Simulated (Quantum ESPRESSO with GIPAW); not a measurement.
# Valence-shell diamagnetism and bulk NMR shielding of orthorhombic HfO₂ (Pbca)

In a magnetic field the electrons of hafnium oxide carry currents, and the field of these currents shifts the NMR line. A calculation in a periodic cell gives this induced field only up to its average, which depends on the shape of the sample and has to be supplied separately. Anyone who compares such shieldings with a spectrum must know how large this uniform part is. Here it is estimated for the valence shells of the orthorhombic Pbca form, known from high-pressure work, taken as a spherical sample of closed-shell ions. The first attempt at the shielding contains an error, which is found and corrected further on.

## The moment of a closed shell

An electron in a uniform field B along z has the Hamiltonian (p + eA)²/2m₀, with A = ½ B × r. Its spin is paired and drops out. Expanding the square gives

H = p²/2m₀ + (eB/2m₀) L_z + (e²B²/8m₀)(x² + y²).

In a closed spherical shell the total L_z acting on the ground state gives zero, so only the last term changes the energy. The moment per electron is minus the derivative of the energy with respect to B:

μ = −(e²/4m₀)⟨x² + y²⟩B.

This is the moment of a charge cloud turning at the Larmor frequency eB/2m₀. For a spherical shell ⟨x² + y²⟩ = (2/3)⟨r²⟩, hence

μ = −(e²/6m₀)⟨r²⟩B.

Bonding makes the ion non-spherical, and the L_z term then mixes in excited states k. Second-order perturbation theory lowers the energy by (eB/2m₀)² Σ|⟨k|L_z|0⟩|²/(E_k − E₀), which gives a positive moment, the Van Vleck term. It is neglected here.

Summed over a mole, and in the cgs volume units customary for susceptibilities,

χ_M = −N_A (μ₀/4π)(e²/6m₀) Σ⟨r²⟩.

A Slater orbital has the radial function r^(n*−1) exp(−ζr), with ζ = (Z − S)/(n* a_B). Using ∫₀^∞ r^p exp(−2ζr) dr = Γ(p + 1)/(2ζ)^(p+1),

⟨r²⟩ = ∫r^(2n*+2) exp(−2ζr) dr / ∫r^(2n*) exp(−2ζr) dr

⟨r²⟩ = (2n* + 2)(2n* + 1)/(2ζ)² = n*²(n* + ½)(n* + 1) a_B²/(Z − S)².

## The susceptibility

| quantity | symbol | value | unit | origin |
| --- | --- | --- | --- | --- |
| volume per formula unit | v | 33.12 | Å³ | from the cell |

Constants: m_0 = 9.1094×10⁻³¹ kg; N_A = 6.0221×10²³ 1/mol; e = 1.6022×10⁻¹⁹ C; a_B = 0.52918 Å.

The shells counted, with screening from Slater's rules, are these:

Shells of the ions that the datasets treat as valence (bare cations drop out); Slater's rules: 0.35 for each other electron of the group (0.30 in 1s); for s and p, 0.85 for the shell below and 1.00 for deeper ones; for d and f, 1.00 for all groups before; n* = 1, 2, 3, 3.7, 4.0, 4.2 (formal charges and Slater's rules, model):

| ion | per formula unit | group | electrons | Z | screening S | n* |
| --- | --- | --- | --- | --- | --- | --- |
| Hf⁴⁺ | 1 | 5s5p | 8 | 72 | 57.65 | 4.000 |
| O²⁻ | 2 | 2s2p | 8 | 8 | 4.150 | 2 |

With μ₀/4π = 10⁻⁷ N/A², the prefactor for ⟨r²⟩ in units of a_B² (the table of results writes a₀ for a_B and m for m₀) is

c = N_A (μ₀/4π) e² a_B²/6m₀

c = (1.546×10⁻²¹ × 2.800×10⁻²¹)/(6 × 9.1094×10⁻³¹) × 10¹² = 0.7920, in 10⁻⁶ cm³/mol.

The factor 10¹² contains 10⁶ for the change from m³ to cm³ and 10⁶ for the unit chosen.

The sums of ⟨r²⟩/a_B² per formula unit are

u₁ (Hf⁴⁺) = 8 × 4.000² × 4.500 × 5.000/14.35² = 13.99

u₂ (two O²⁻) = 2 × 8 × 2² × 2.5 × 3/3.850² = 32.38.

The molar and volume susceptibilities follow:

χ_M = −0.7920 × (13.99 + 32.38) = −36.7, in 10⁻⁶ cm³/mol

χ_V = −36.7×10⁻⁶/(33.12×10⁻²⁴ × 6.0221×10²³) = −1.84×10⁻⁶.

## The field inside the sphere: first attempt

For a sphere of radius R with uniform magnetisation M, write the field of the magnetisation as H = −∇Φ. Inside, Φ = αz; outside, Φ = αR³z/r³, which matches at the surface. Continuity of the normal component of B requires M − α = 2α, so α = M/3. The induced field inside is therefore

B_ind = μ₀(M − M/3) = (2/3)μ₀M.

This is the average field in the material, not the field that distant matter produces at a nucleus. To find the latter, cut a small spherical cavity around the nucleus. The matter outside it contributes (2/3)μ₀M − (2/3)μ₀M = 0, because the small sphere removed had the same uniform field as the large one. In a spherical sample the uniform part is therefore one term in the field of the nearby electrons, not a further shift from the rest of the sample.

With μ₀M = χ_V B, the shielding −B_ind/B becomes

σ_bulk = −(2/3)χ_V = −(2/3) × (−1.84×10⁻⁶) = 1.23 ppm.

## A check that fails

This value is low beside the few ppm usual for diamagnetic solids, which is a first warning. A firmer check follows the magnetisation to the field without using a susceptibility. The sphere gives

σ_bulk = −(2/3) μ₀M/B.

The molar formula, divided by N_A and the volume v per formula unit, shows what χ_V stands for:

χ_V = (μ₀/4π) M/B.

The first attempt has therefore evaluated −(2/3)(μ₀/4π)M/B, and a factor 4π is missing. The relation μ₀M = χB holds for the SI susceptibility, whereas the number put in was the cgs one. The two are related by χ_SI = 4πχ_cgs, although both are dimensionless and nothing in the units gives a warning. The correct form is

σ_bulk = −(8π/3)χ_V = −(8π/3) × (−1.84×10⁻⁶) = 15.4 ppm.

| step | symbol | value | unit |
| --- | --- | --- | --- |
| prefactor N_A (μ₀/4π) e² a₀²/6m, in 10⁻⁶ cm³/mol | c | 0.7920 | 10⁻⁶ cm³/mol |
| Σ⟨r²⟩/a₀² of Hf⁴⁺ 5s5p, per formula unit | u_1 | 13.99 | – |
| Σ⟨r²⟩/a₀² of O²⁻ 2s2p, per formula unit | u_2 | 32.38 | – |
| molar susceptibility | χ_M | −36.7 | 10⁻⁶ cm³/mol |
| volume susceptibility, cgs | χ_V | −1.84 | 10⁻⁶ |
| shielding from the uniform part, spherical sample | σ_bulk | 15.4 | ppm |

## Against a linear-response calculation

The reference is a density-functional calculation of the susceptibility, not a measurement. Its starting structure came from the Crystallography Open Database; only the atoms were relaxed, and the cell was kept as measured.

| quantity | estimate | reference | unit | estimate less reference |
| --- | --- | --- | --- | --- |
| molar susceptibility per formula unit | −36.7 | −11.8 (a) | 10⁻⁶ cm³/mol | −24.9 (−211 %) |
| molar susceptibility per formula unit | −36.7 | −11.4 (b) | 10⁻⁶ cm³/mol | −25.3 (−222 %) |

(a) Full calculation: Quantum ESPRESSO with GIPAW, PBEsol, k mesh 4×2×4, GIPAW linear response, valence electrons of the datasets, scalar-relativistic, structure relaxed in this work, starting from the measured cell, first of the program's two expressions.

(b) Full calculation: Quantum ESPRESSO with GIPAW, PBEsol, k mesh 4×2×4, GIPAW linear response, valence electrons of the datasets, scalar-relativistic, structure relaxed in this work, starting from the measured cell, second expression; the spread shows the neglect of augmentation terms.

The estimate is about three times too diamagnetic. The reference's two expressions differ by only 0.4×10⁻⁶ cm³/mol. That spread indicates the effect of the neglected augmentation terms without strictly bounding it, but it gives no reason to blame the reference for a miss of this size.

Orbitals that are too wide are one possible cause. The Hf shell contributes about 11×10⁻⁶ cm³/mol and the oxygen shells about 26×10⁻⁶. Relativistic contraction and the crudeness of Slater's rules for the fifth shell can affect only the Hf share, and removing that share altogether would close less than half of the gap. If it is kept, almost nothing is left for oxygen.

Compression of the oxide ion by the crystal may lower the oxygen share, but it is unlikely to be the whole remedy. Even with no Hf share at all, ⟨r²⟩ of the oxygen shells would have to fall to less than half; with the Hf share kept, it would have to fall almost to zero.

This argues for the Van Vleck term as the main cause. The empty Hf 5d states lie low and mix with oxygen 2p, so the excitation energies in its denominator are modest. Acting alone it would have to supply about +25×10⁻⁶ cm³/mol. In the same linear-response calculation, paramagnetic terms lower the shielding at the oxygen nuclei by some hundreds of ppm, so the field does mix in excited states strongly there. This does not give their share of the susceptibility, so the assignment is argued, not shown.

The shielding is proportional to χ_V and inherits the error. With the linear-response susceptibility and the same volume, the valence part is roughly 5 ppm, which is the better figure for the uniform term; 15.4 ppm is what the ionic model gives. The term is to be added to shieldings calculated without it, as they were in the reference calculation, and not to shieldings that already include it. Inner shells are absent from both. In the average field the filled 4f shell of Hf is not negligible: with n* = 3.7 and Z − S near 21, its fourteen electrons give between 8 and 9 a_B², or some 3 ppm more in the ionic model. Where a calculation adds the full core shielding of each atom, however, this share is already contained in it and must not be added again.

## Where the formula holds

Langevin's formula needs closed, nearly spherical shells and excited states far above the ground state. Covalent mixing with low empty d states puts this condition in doubt for HfO₂ at any temperature, so the Van Vleck term should be calculated and not neglected.

The result hardly depends on temperature as long as few electrons are excited across the gap. Defects or dopants with unpaired spins add a Curie paramagnetism that grows as 1/T and can dominate in the cold. Doping that produces mobile carriers adds their Pauli and Landau terms.

The sample must be large compared with the unit cell, or surface ions count. It must also be a sphere: for a demagnetising factor N the induced field is μ₀(1 − N)M, which vanishes for a thin plate normal to the field and reaches μ₀M for a long needle along it. The difference from the sphere, μ₀(1/3 − N)M, is the part that distant matter contributes.

Wall times in the study that this comes from, which may hold more runs than are used here (PBEsol, HfO2, 24 atoms), all on 4 MPI ranks of Arm Neoverse V2, shared host:

| program | run | k-mesh | cutoff | wall time |
| --- | --- | --- | --- | --- |
| Quantum ESPRESSO's pw.x | SCF | 3×2×3 | 55 Ry | 6.5 min |
| Quantum ESPRESSO's pw.x | relaxation of atoms | 3×2×3 | 50 Ry | 18 min |
| Quantum ESPRESSO's pw.x | SCF | 4×2×4 | 55 Ry | 3.3 min |
| Quantum ESPRESSO's gipaw.x | NMR shieldings | 4×2×4 | 55 Ry | 26 min |

Each time is that of one step. Some steps read the files of earlier runs, which need not all be listed here.

[This study's Quantum ESPRESSO runs used a patched development version (8.0dev).]
